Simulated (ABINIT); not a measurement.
## Quasiparticle gap of TlBr (Pm-3m) in ABINIT

Aim: the G0W0 gap of TlBr (Pm-3m) on PBE, step by step.

Method: PBE and many-body steps on it, plane waves, in ABINIT 10.8.3.

## (1) The structure

The structure is cubic, space group Pm-3m (No. 221). The conventional cell has a = 3.980 Å, b = 3.980 Å, c = 3.980 Å, α = 90.00°, β = 90.00°, γ = 90.00°. Nearest to Tl lie 8 Br at 3.45 Å. Nearest to Br lie 8 Tl at 3.45 Å. Farther neighbours and most contacts between anions are not listed.

The cell and positions come from the Crystallography Open Database and are kept as given unless a step says otherwise. Spin-orbit coupling is left out unless a step names it.

## (2) Ground state

This step: ABINIT 10.8.3; DFT, PBE, plane waves, norm-conserving pseudopotentials.

The ground-state density comes first.

Contents of run.abi:

```
acell 3*1.0 Angstrom
rprim 
  3.980000000000 0.000000000000 0.000000000000
  0.000000000000 3.980000000000 0.000000000000
  0.000000000000 0.000000000000 3.980000000000
ntypat 2
znucl 81 35
natom 2
typat 1 2
xred 
  0.000000000000 0.000000000000 0.000000000000
  0.500000000000 0.500000000000 0.500000000000
pp_dirpath "pseudos"
pseudos "Tl.upf, Br.upf"
ecut 27
ngkpt 6 6 6
nshiftk 1
shiftk 0 0 0
kptopt 1
chksymbreak 0
nband 15
occopt 1
tolvrs 1e-10
nstep 60
prtwf 0
optforces 0
optstress 0
indata_prefix "in"
outdata_prefix "out"
tmpdata_prefix "tmp"
```

Command:

```sh
OMP_NUM_THREADS=1 mpirun -n 8 abinit run.abi > log
```

Numbers of over 12 decimals in the logs are rounded to 6 here.

What it wrote:

```text
.Version 10.8.3 of ABINIT. v10.8.2 released Aug 2026.

 Symmetries : space group Pm -3 m (#221); Bravais cP (primitive cubic)
================================================================================
 Values of the parameters that define the memory need of the present run
     intxc =       0    ionmov =       0      iscf =       7    lmnmax =       6
     lnmax =       6     mgfft =      36  mpssoang =       3    mqgrid =    3001
     natom =       2  nloc_mem =       1    nspden =       1   nspinor =       1
    nsppol =       1      nsym =      48    n1xccc =    2501    ntypat =       2
    occopt =       1   xclevel =       2
-    mband =          15        mffmem =           1         mkmem =           3
       mpw =        2884          nfft =       46656          nkpt =          20
================================================================================
  Rough estimation (10% accuracy) of disk space for files :
================================================================================

--------------------------------------------------------------------------------
------------- Echo of variables that govern the present computation ------------
--------------------------------------------------------------------------------
 -outvars: echo values of preprocessed input variables --------
            acell      1.8897261259E+00  1.8897261259E+00  1.8897261259E+00 Bohr

      chksymbreak           0
             ecut      2.70000000E+01 Hartree
-          fftalg         312

              ixc     -101130
              kpt      0.00000000E+00  0.00000000E+00  0.00000000E+00
                       1.66666667E-01  0.00000000E+00  0.00000000E+00
                       3.33333333E-01  0.00000000E+00  0.00000000E+00
                       5.00000000E-01  0.00000000E+00  0.00000000E+00
                       1.66666667E-01  1.66666667E-01  0.00000000E+00
                       3.33333333E-01  1.66666667E-01  0.00000000E+00
                       5.00000000E-01  1.66666667E-01  0.00000000E+00
                       3.33333333E-01  3.33333333E-01  0.00000000E+00
                       5.00000000E-01  3.33333333E-01  0.00000000E+00
   [... 9 further rows ...]
                       5.00000000E-01  5.00000000E-01  3.33333333E-01
                       5.00000000E-01  5.00000000E-01  5.00000000E-01
         kptrlatt        6    0    0      0    6    0      0    0    6
          kptrlen      4.51266599E+01
P           mkmem           3
            natom           2
            nband          15
            ngfft          36      36      36
             nkpt          20
            nstep          60
             nsym          48
           ntypat           2
              occ      2.000000  2.000000  2.000000  2.000000  2.000000  2.000000
                       2.000000  2.000000  2.000000  2.000000  0.000000  0.000000
[...]
optforces           0
        optstress           0
            prtwf           0
            rprim      3.9800000000E+00  0.0000000000E+00  0.0000000000E+00
[...]
spgroup         221

           tolvrs      1.00000000E-10

             xred      0.0000000000E+00  0.0000000000E+00  0.0000000000E+00
[...]
znucl       81.00000   35.00000

================================================================================

 chkinp: Checking input parameters for consistency.

================================================================================
== DATASET  1 ==================================================================
-   mpi_nproc: 8, omp_nthreads: 1 (-1 if OMP is not activated)

--- !DatasetInfo
iteration_state: {dtset: 1, }
dimensions: {natom: 2, nkpt: 20, mband: 15, nsppol: 1, nspinor: 1, nspden: 1, mpw: 2884, }
cutoff_energies: {ecut:  27.0, pawecutdg:  -1.0, }
electrons: {nelect:   2.00000000E+01, charge:   0.00000000E+00, occopt:   1.00000000E+00, tsmear:   1.00000000E-02, }

 Real(R)+Recip(G) space primitive vectors, cartesian coordinates (Bohr,Bohr^-1):
 R(1)=  7.5211100  0.0000000  0.0000000  G(1)=  0.1329591  0.0000000  0.0000000
 R(2)=  0.0000000  7.5211100  0.0000000  G(2)=  0.0000000  0.1329591  0.0000000
 R(3)=  0.0000000  0.0000000  7.5211100  G(3)=  0.0000000  0.0000000  0.1329591
 Unit cell volume ucvol=  4.2544735E+02 bohr^3
 Angles (23,13,12)=  9.00000000E+01  9.00000000E+01  9.00000000E+01 degrees

 getcut: wavevector=  0.0000  0.0000  0.0000  ngfft=  36  36  36
         ecut(hartree)=     27.000   => boxcut(ratio)=   2.04632

--- Pseudopotential description ------------------------------------------------
- Tl Generated using ONCVPSP code by D. R. Hamann
- 81.00000  13.00000  171031                  znucl, zion, pspdat
12 -101130 2 -1 2032                          pspcod,pspxc,lmax,lloc,mmax
     nproj     2     2     2
  pspatm : epsatm=   37.39256818
         --- l  ekb(1:nproj) -->
[...]
pspatm: atomic psp has been read  and splines computed

- Br Generated using ONCVPSP code by D. R. Hamann
- 35.00000   7.00000  171031                  znucl, zion, pspdat
12 -101130 2 -1 1098                          pspcod,pspxc,lmax,lloc,mmax
     nproj     2     2     2
  pspatm : epsatm=   11.64859065
         --- l  ekb(1:nproj) -->
[...]
2    2.589748    0.385882
 pspatm: atomic psp has been read  and splines computed

   9.80823177E+02                                ecore*ucvol(ha*bohr**3)
--------------------------------------------------------------------------------

_setup2: Arith. and geom. avg. npw (full set) are    2849.171    2849.147

================================================================================

--- !BeginCycle
iteration_state: {dtset: 1, }
solver: {iscf: 7, nstep: 60, nline: 4, wfoptalg: 0, }
tolerances: {tolvrs: 1.00E-10, }

     iter   Etot(hartree)      deltaE(h)  residm     vres2
 ETOT  1  -76.456640798000    -7.646E+01 2.805E-01 7.378E+01
 ETOT  2  -76.598366884631    -1.417E-01 1.146E-02 8.675E+00
 ETOT  3  -76.601311766428    -2.945E-03 2.640E-03 2.864E-01
 ETOT  4  -76.601339898130    -2.813E-05 2.942E-03 2.818E-02
 ETOT  5  -76.601342932214    -3.034E-06 1.358E-03 1.153E-03
 ETOT  6  -76.601343338627    -4.064E-07 9.172E-04 7.535E-05
 ETOT  7  -76.601343353384    -1.476E-08 3.044E-04 6.304E-07
 ETOT  8  -76.601343353505    -1.211E-10 1.802E-04 2.865E-08
 ETOT  9  -76.601343353512    -6.295E-12 9.816E-05 3.040E-10
 ETOT 10  -76.601343353511     6.395E-13 7.309E-05 1.803E-12

 At SCF step   10       vres2   =  1.80E-12 < tolvrs=  1.00E-10 =>converged.

--- !ResultsGS
iteration_state: {dtset: 1, }
comment   : Summary of ground state results
lattice_vectors:
- [  7.5211100,   0.0000000,   0.0000000, ]
- [  0.0000000,   7.5211100,   0.0000000, ]
- [  0.0000000,   0.0000000,   7.5211100, ]
lattice_lengths: [   7.52111,    7.52111,    7.52111, ]
lattice_angles: [ 90.000,  90.000,  90.000, ] # degrees, (23, 13, 12)
lattice_volume:   4.2544735E+02
convergence: {deltae:  6.395E-13, res2:  1.803E-12, residm:  7.309E-05, diffor:  0.000E+00, }
etotal    :  -7.66013434E+01
entropy   :   0.00000000E+00
fermie    :   8.04876558E-02
cartesian_stress_tensor: null
pressure_GPa: null
xred      :
- [  0.0000E+00,   0.0000E+00,   0.0000E+00, Tl]
- [  5.0000E-01,   5.0000E-01,   5.0000E-01, Br]
cartesian_forces: null
force_length_stats: {min: null, max: null, mean: null, }

 Integrated electronic density in atomic spheres:
 ------------------------------------------------
 Atom  Sphere_radius  Integrated_density
    1        2.00000          9.44860203
    2        2.00000          4.24963989
================================================================================

 ----iterations are completed or convergence reached----

 Mean square residual over all n,k,spin=   45.575E-08; max=  73.094E-06
 reduced coordinates (array xred) for    2 atoms
       0.000000000000      0.000000000000      0.000000000000
       0.500000000000      0.500000000000      0.500000000000
 rms dE/dt=  0.0000E+00; max dE/dt=  0.0000E+00; dE/dt below (all hartree)
    1       0.000000000000      0.000000000000      0.000000000000
    2       0.000000000000      0.000000000000      0.000000000000

 cartesian coordinates (angstrom) at end:
    1      0.000000     0.000000     0.000000
    2      1.990000     1.990000     1.990000
 length scales=  1.889726125908  1.889726125908  1.889726125908 bohr
              =  1.000000000000  1.000000000000  1.000000000000 angstroms
 prteigrs : about to open file out_EIG
 Fermi (or HOMO) energy (hartree) =   0.08049   Average Vxc (hartree)=  -0.33853
 Eigenvalues (hartree) for nkpt=  20  k points:
 kpt#   1, nband= 15, wtk=  0.00463, kpt=  0.0000  0.0000  0.0000 (reduced coord)
  -0.42420   -0.29061   -0.29061   -0.28411   -0.28411   -0.28411   -0.09038    0.03280
   0.03280    0.03280    0.33848    0.33848    0.34607    0.34607    0.34607
 prteigrs : prtvol=0 or 1, do not print more k-points.

--- !EnergyTerms
iteration_state     : {dtset: 1, }
comment             : Components of total free energy in Hartree
kinetic             :  3.58163120557546E+01
hartree             :  1.40299657605993E+01
xc                  : -2.43624494170997E+01
Ewald energy        : -5.08224982078209E+01
psp_core            :  2.30539263464795E+00
local_psp           : -4.51301396610091E+01
non_local_psp       : -8.43792651858320E+00
total_energy        : -7.66013433535110E+01
total_energy_eV     : -2.08442874095340E+03
band_energy         : -3.69832734949594E+00

== END DATASET(S) ==============================================================
================================================================================

 -outvars: echo values of variables after computation  --------
           etotal     -7.6601343354E+01
            nband          15
             nkpt          20
          spgroup         221
 [... the other variables as echoed above ...]

 Calculation completed.
```

Wall time 5.3 s (8 MPI ranks of Arm Neoverse V2, shared host); peak memory 0.52 GiB; 41 s of CPU time.

Numbers from this step:

```yaml
total_energy: -2084.4287 eV
gap: 1.863 eV
k_of_the_valence_top: 0.5, 0, 0
k_of_the_conduction_bottom: 0.5, 0, 0
least_direct_gap: 1.863 eV
```

The gap is direct, at (0.500, 0.000, 0.000).

(Part 1 of 3 ends here.)

[Paths, hosts, dates, memory and timing lines, banners, echoed tables and standing remarks are left out of the program output.]

[Logs are printed without paths, hosts, clocks, repeated set-up lines and the standing remarks that a program may print on its own settings, such as how far it seeks lower states.]

[Runs of the session that timed out or met a known fault of the program may be left out.]

[Hosts, paths, dates, database ids (printed as entryN), source tags and the programs' standing remarks are cut or masked in the printed files.]

[G0W0 gaps are taken among the corrected bands and points alone; a level outside them can change the order at an edge.]

[Where the unnamed code stands beside ABINIT at settings called matched, ABINIT's density can come from a denser mesh and the files from another edition; pairs whose starting gaps differed by over 0.03 eV were left out, so agreement reads better than it is.]
